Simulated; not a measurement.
Records of electronic-structure calculations.

```
! title: Is Mg (Magnesium, P6_3/mmc) stable when the ions move?
! method: DFT PBEsol, scalar-relativistic, plane waves, PAW; PAW set soft_1
! program: unnamed code
! settings of one run: cutoff 420 eV, 9×9×6 k-mesh, Methfessel-Paxton occupations, smearing width 0.2 eV, search for lower states off, temperatures (150, 300, 450, 600, 800) K, max frames 32, frequency error target 3 cm⁻¹ or %, atoms in the supercell 36, 3×3×2 supercell, PAW set soft 1
! cost: 4 runs, 32 min in all on 8 threads of Arm Neoverse V1, shared host (the runs of this entry)
! notes: The pressure column includes 0.086 GPa of the lattice at rest on the supercell’s coarser k-mesh; in the Gaussian the ions’ motion adds +2.02 GPa at 800 K, from the supercell’s own modes alone. The run ended at its frame limit. At 150 K no phonons came out: too few of the frames counted for the Gaussian that they led to. The cell is held fixed, the 36-atom supercell samples only its own wavevectors, and linewidths are not included; the verdicts are statistical.
! 300 K: stable; softest mode 94.1 cm⁻¹ (harmonic 97.6); pressure 0.922 GPa
! 450 K: stable; softest mode 92.4 cm⁻¹ (harmonic 97.6); pressure 1.28 GPa
! 600 K: stable; softest mode 90.8 cm⁻¹ (harmonic 97.6); pressure 1.64 GPa
! 800 K: stable; softest mode 88.8 cm⁻¹ (harmonic 97.6); pressure 2.11 GPa
CELL_PARAMETERS angstrom
3.19083 0.00000 0.00000
-1.59542 2.76334 0.00000
0.00000 0.00000 5.10107
ATOMIC_POSITIONS crystal
Mg 0.33333 0.66667 0.25000
Mg 0.66667 0.33333 0.75000
```

[Logs are printed without paths, hosts, clocks, repeated set-up lines and the standing remarks that a program may print on its own settings, such as how far it seeks lower states.]

[Hosts, paths, dates, database ids (printed as entryN), source tags and the programs' standing remarks are cut or masked in the printed files.]

[A step with changed settings may run another functional than the one named; its input shows which.]
